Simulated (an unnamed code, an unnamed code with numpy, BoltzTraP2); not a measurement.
# Carriers in PbS, part 3 of 4

How do electrons and holes move in PbS? Find the band edges, their curvature and the transport coefficients against doping.

unnamed code; DFT LDA, scalar-relativistic, plane waves, PAW.

So far. Step 5 (Bands over the whole zone): The path shows a direct gap of 1.52 eV (valence top between L2 and Γ, conduction bottom between L2 and Γ). Step 8 (Curvature at the band edges): The refined gap is 1.473 eV, 404 meV under the value on the ground-state mesh, which misses an extremum. Spin–orbit coupling is left out, and with these heavy atoms it can move the edges and change the masses.

## Step 9: Boltzmann transport at constant relaxation time

Boltzmann transport with one relaxation time: doping only moves the chemical potential, and τ drops out of the Seebeck and Hall coefficients.

This step: DFT LDA, scalar-relativistic, plane waves, PAW (unnamed code with numpy post-processing).

This step gave:

| Quantity | Value |
| --- | --- |
| hole density-of-states mass at 300 K | 1.37 m_e, all valleys |
| electron density-of-states mass at 300 K | 1.15 m_e, all valleys; rough where light |
| gap used | 1.473 eV |

Rigid bands, constant relaxation time; rows that the mesh does not resolve are left out; y agrees with x. Transport, by row, the first 40 of 46 rows:

```
T (K)  doping (cm^-3, + holes)  mu - E_VBM (eV)  S x (uV/K)  S z (uV/K)  sigma/tau x (1/(Ω m s))  sigma/tau z (1/(Ω m s))  kappa_e/tau x (W/(m K s))  kappa_e/tau z (W/(m K s))  S² sigma/tau x (W/(m K² s))  S² sigma/tau z (W/(m K² s))  R_H, B along z (cm³/C)  Lorenz number (1e-8 V²/K²)  conductivity mass (m_e)  minority/majority carriers  mean S with tau ~ 1/DOS (uV/K)
  300                 -1.00e21            1.778       -42.3        28.7                  5.20e19                  7.53e10                    4.00e14                     491000                      9.28e10                         62.2                -0.00816                        2.57                    0.814                    5.50e-32                           -32.7
  300                 -3.00e20            1.659       -29.3       -62.4                  3.14e19                  6.91e10                    2.26e14                     250000                      2.69e10                          269                 -0.0304                        2.39                    0.404                    1.80e-29                            80.8
  300                 -3.00e19            1.494      -128.3      -414.9                  7.88e18                   1.74e9                    3.91e13                      15400                      1.30e11                          300                  -0.211                        1.65                    0.161                    1.10e-25                          -110.2
  300                 -1.00e19             1.45      -218.6      -408.8                  2.77e18                   5.76e8                    1.23e13                       5720                      1.32e11                         96.2                  -0.628                        1.47                    0.152                    1.70e-24                          -209.4
  300                 -3.00e18            1.414      -321.8      -467.7                  8.46e17                   1.76e8                    3.54e12                       1720                      8.76e10                         38.4                   -2.09                         1.4                     0.15                    2.30e-23                          -314.4
  300                 -1.00e18            1.385      -416.4      -549.5                  2.83e17                 58980000                    1.17e12                        573                      4.91e10                         17.8                   -6.25                        1.37                    0.149                    2.20e-22                          -409.4
  300                 -1.00e17            1.324      -614.9      -742.1                  2.84e16                  5917000                    1.16e11                       57.2                      1.07e10                         3.26                   -62.5                        1.36                    0.149                    2.30e-20                          -607.9
  300                  1.00e17            0.155       624.6       615.8                  2.60e16                  4054000                    1.07e11                       16.7                      1.01e10                         1.54                    59.3                        1.37                    0.163                    2.30e-20                             603
  300                  1.00e18           0.0949       426.1       417.6                  2.60e17                 40480000                    1.08e12                        168                      4.72e10                         7.06                    5.94                        1.38                    0.163                    2.20e-22                           404.3
  300                  3.00e18           0.0653       331.4       323.5                  7.76e17                   1.21e8                    3.27e12                        510                      8.53e10                         12.7                    1.98                         1.4                    0.163                    2.40e-23                           309.1
  300                  1.00e19           0.0297       228.3       221.5                  2.55e18                   3.98e8                    1.13e13                       1760                      1.33e11                         19.5                   0.596                        1.47                    0.166                    1.80e-24                           204.3
  300                  3.00e19          -0.0123       137.5       132.3                  7.37e18                   1.15e9                    3.55e13                       5540                      1.39e11                         20.1                   0.199                        1.61                    0.172                    1.20e-25                           111.7
  300                  3.00e20          -0.2306        16.4       135.3                  3.40e19                   5.36e9                    2.72e14                      43200                       9.13e9                         98.2                  0.0196                        2.67                    0.373                    2.50e-30                           -47.6
  300                  1.00e21          -0.3483        45.5        68.7                  5.88e19                   9.71e9                    4.49e14                      74000                      1.22e11                         45.9                 0.00239                        2.54                    0.718                    8.00e-33                           -31.5
  600                 -1.00e21            1.771       -71.8         9.8                  5.51e19                  7.05e10                    8.34e14                     757000                      2.85e11                         6.78                -0.00744                        2.52                    0.767                    8.50e-17                            -0.1
  600                 -3.00e20            1.631       -78.4      -109.2                  2.84e19                  4.48e10                    4.05e14                     249000                      1.75e11                          534                 -0.0332                        2.38                    0.446                    4.20e-15                            35.7
  600                 -1.00e20            1.535      -121.5      -245.5                  1.52e19                  1.34e10                    1.71e14                      69900                      2.24e11                          810                  -0.085                        1.87                    0.278                    8.10e-14                           -50.7
  600                 -3.00e19            1.449        -206      -378.8                  5.70e18                   3.28e9                    5.38e13                      19800                      2.42e11                          471                  -0.257                        1.57                    0.222                    1.40e-12                          -157.9
  600                 -1.00e19            1.384      -296.1      -481.9                  2.03e18                   1.02e9                    1.79e13                       6680                      1.78e11                          236                  -0.749                        1.47                    0.208                    1.50e-11                          -254.6
  600                 -3.00e18            1.319      -398.5      -588.2                  6.22e17                   2.98e8                    5.35e12                       2030                      9.87e10                          103                   -2.47                        1.44                    0.204                    1.80e-10                          -359.2
  600                 -1.00e18            1.261      -492.8      -683.5                  2.08e17                 98700000                    1.78e12                        679                      5.06e10                         46.1                    -7.4                        1.42                    0.203                     1.60e-9                          -454.1
  600                 -1.00e17            1.142      -691.1      -882.3                  2.09e16                  9840000                    1.78e11                         68                       9.98e9                         7.66                   -73.9                        1.42                    0.202                     1.60e-7                          -652.7
  600                  1.00e17           0.3339       687.3       727.9                  2.17e16                  3382000                    1.74e11                       27.5                      1.02e10                         1.79                    62.9                        1.34                    0.195                     1.60e-7                           658.1
  600                  1.00e18           0.2144       488.9         530                  2.16e17                 33760000                    1.74e12                        276                      5.17e10                         9.48                    6.29                        1.34                    0.195                     1.60e-9                           459.6
  600                  3.00e18           0.1566       394.4       436.4                  6.47e17                   1.01e8                    5.24e12                        830                      1.01e11                         19.2                     2.1                        1.35                    0.196                    1.80e-10                             365
  600                  1.00e19           0.0907       291.1       336.5                  2.12e18                   3.32e8                    1.76e13                       2800                      1.80e11                         37.5                   0.631                        1.38                    0.199                    1.50e-11                           261.3
  600                  3.00e19           0.0236       198.3       253.8                  6.11e18                   9.53e8                    5.42e13                       8610                      2.40e11                         61.4                   0.212                        1.48                    0.208                    1.40e-12                           167.5
  600                  1.00e20          -0.0731         106       199.9                  1.72e19                   2.68e9                    1.88e14                      29900                      1.93e11                          107                  0.0656                        1.83                    0.246                    6.30e-14                            69.7
  600                  3.00e20          -0.1933          64       191.1                  3.22e19                   5.11e9                    5.08e14                      80600                      1.32e11                          187                  0.0221                        2.63                    0.394                    2.00e-15                           -18.2
  600                  1.00e21          -0.3281        76.2       110.9                  5.84e19                   9.60e9                    9.40e14                     151000                      3.39e11                          118                 0.00314                        2.68                    0.724                    4.50e-17                           -54.1
  900                 -1.00e21            1.755       -94.6       -40.1                  5.57e19                  6.45e10                    1.10e15                    1510000                      4.99e11                          104                -0.00706                        2.19                    0.759                    1.60e-11                            -2.9
  900                 -3.00e20            1.593      -129.1      -140.4                  2.51e19                  3.31e10                    4.98e14                     362000                      4.19e11                          652                 -0.0341                         2.2                    0.504                    4.30e-10                           -16.2
  900                 -1.00e20             1.48      -187.9      -251.2                  1.13e19                  1.15e10                    1.95e14                     107000                      4.00e11                          727                 -0.0992                        1.91                    0.373                     5.60e-9                          -101.8
  900                 -3.00e19            1.373      -277.2        -365                  3.93e18                   3.35e9                    6.16e13                      30400                      3.02e11                          446                  -0.317                        1.74                    0.323                     7.40e-8                            -205
  900                 -1.00e19            1.283      -367.7      -463.1                  1.37e18                   1.10e9                    2.08e13                       9980                      1.85e11                          236                  -0.935                        1.68                    0.308                     7.10e-7                          -299.9
  900                 -3.00e18            1.188      -469.9      -568.1                  4.18e17                   3.28e8                    6.27e12                       2980                      9.24e10                          106                    -3.1                        1.67                    0.303                     8.00e-6                          -403.7
  900                 -1.00e18            1.103      -564.1      -663.1                  1.40e17                   1.09e8                    2.13e12                        997                      4.46e10                           48                   -9.27                        1.69                    0.302                     7.30e-5                          -498.3
  900                 -1.00e17           0.9242        -746        -861                  1.43e16                 11000000                    6.03e11                        161                       7.94e9                         8.15                   -89.8                         4.7                    0.299                      0.0072                          -683.7
  900                  1.00e17           0.5415       733.7      -414.9                  1.64e16                  2633000                    5.81e11                        197                       8.82e9                        0.453                    69.9                        3.94                     0.26                      0.0072                           685.4
  900                  1.00e18           0.3632       547.9       620.8                  1.61e17                 25320000                    2.42e12                        410                      4.85e10                         9.76                    7.18                        1.66                    0.262                     7.30e-5                           500.9
```

Mean of the diagonal. Seebeck coefficient against p-type doping:

| p-type doping (cm^-3) | 300 K (μV/K) | 600 K (μV/K) | 900 K (μV/K) |
| --- | --- | --- | --- |
| 1.0e17 | 622 | 701 | 351 |
| 1.0e18 | 423 | 503 | 572 |
| 3.0e18 | 329 | 408 | 487 |
| 1.0e19 | 226 | 306 | 386 |
| 3.0e19 | 136 | 217 | 296 |
| 1.0e20 | - | 137 | 209 |
| 3.0e20 | 56 | 106 | 151 |
| 1.0e21 | 53.3 | 87.8 | 109 |

The density of states has structure finer than the step of the table below, so its rows give means over 0.2 eV, whole bins alone (the curve runs from -1.5 to 2.96 eV). Peaks (eV: height): -1.40: 4.33, -0.62: 4.08, -0.50: 7.68, -0.44: 5.85, -0.38: 6.52, 1.94: 5.12, 2.78: 4.27.

Table of density of states by energy, zero at the valence-band maximum; means over each step:

```
energy (eV)  density of states (states/eV/cell)
       -1.4                                3.72
       -1.2                                2.08
       -1.0                                1.15
       -0.8                                1.94
       -0.6                                3.99
       -0.4                                4.72
       -0.2                               0.811
        0.0                               0.183
        0.2                                   0
        0.4                                   0
        0.6                                   0
        0.8                                   0
        1.0                                   0
        1.2                                   0
        1.4                              0.0518
        1.6                               0.791
        1.8                                2.69
        2.0                                3.94
        2.2                                1.96
        2.4                                1.76
        2.6                                1.61
        2.8                                3.56
```

Settings: bands on 14×14×4 points, 1215 star functions (5 a point), sums on 81×81×15; no shift of the gap.

Wall times in the study that this comes from, which may hold more runs than are used here (unnamed code, LDA, PbS, 4 atoms, cutoff 420 eV), all on 2 threads of Intel Xeon Platinum 8488C (Sapphire Rapids), shared host:

| run | k-mesh | dense mesh | runs | wall time |
| --- | --- | --- | --- | --- |
| SCF | 4×4×1 | – | 1 | 1.9 s |
| cell relaxation | 6×6×2 | – | 2 | 33 to 48 s each |
| SCF | 6×6×2 | – | 1 | 8.3 s |
| SCF, dense-mesh levels and bands, from a saved state | 6×6×2 | 14×14×4 | 1 | 83 s |
| SCF and states at listed k-points, from a saved state | 6×6×2 | – | 3 | 38 to 93 s each |

(Continued in part 4 of 4.)

[Launcher and loader lines and one remark on files are left out of these logs.]

[Logs are printed without paths, hosts, clocks, repeated set-up lines and the standing remarks that a program may print on its own settings, such as how far it seeks lower states.]

[Hosts, paths, dates, database ids (printed as entryN), source tags and the programs' standing remarks are cut or masked in the printed files.]
